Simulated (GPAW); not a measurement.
An input for GPAW 26.7.0 (Cs3Bi (Fm-3m)):

```python
import json
import numpy as np
from gpaw.mpi import world
from gpaw.response.g0w0 import G0W0

gw = G0W0('full.gpw',
    filename='gw',
    kpts=[0, 1],
    bands=(19, 23),
    ecut=50,
    nbands=166,
    integrate_gamma='WS',
    ppa=True)
gw.calculate()
res = {mode: {k: v for k, v in r.items() if k != 'sigma_eskwn'}
       for mode, r in gw.all_results.items()}

if world.rank == 0:
    with open('result.json', 'w') as f:
        json.dump(res, f, default=lambda x: x.tolist())
```

```sh
mpirun -n 4 gpaw python run.py
```

The stored states that it reads are on a 2×2×2 mesh. The structure is cubic, space group Fm-3m (No. 225). The conventional cell has a = 9.393 Å, b = 9.393 Å, c = 9.393 Å, α = 90.00°, β = 90.00°, γ = 90.00°. Nearest to Cs lie 4 Cs at 4.07 Å and 4 Bi at 4.07 Å. Nearest to Cs lie 8 Cs at 4.07 Å. Bi has 8 Cs at 4.07 Å nearest. Farther neighbours are not listed.

Q: How long will it take on 4 MPI ranks of Arm Neoverse V1, shared host, and how much memory?

It took 22 s; on shared hardware allow 11 s to 44 s. Peak host memory was 1.5 GiB.

The screening grows as filled bands × empty bands × pairs of k points, times the square of the screening basis for the matrix.

[Paths, hosts, dates, memory and timing lines, banners, echoed tables and standing remarks are left out of the program output.]

[Logs are printed without paths, hosts, clocks, repeated set-up lines and the standing remarks that a program may print on its own settings, such as how far it seeks lower states.]

[Runs of the session that timed out or met a known fault of the program may be left out.]

[Hosts, paths, dates, database ids (printed as entryN), source tags and the programs' standing remarks are cut or masked in the printed files.]
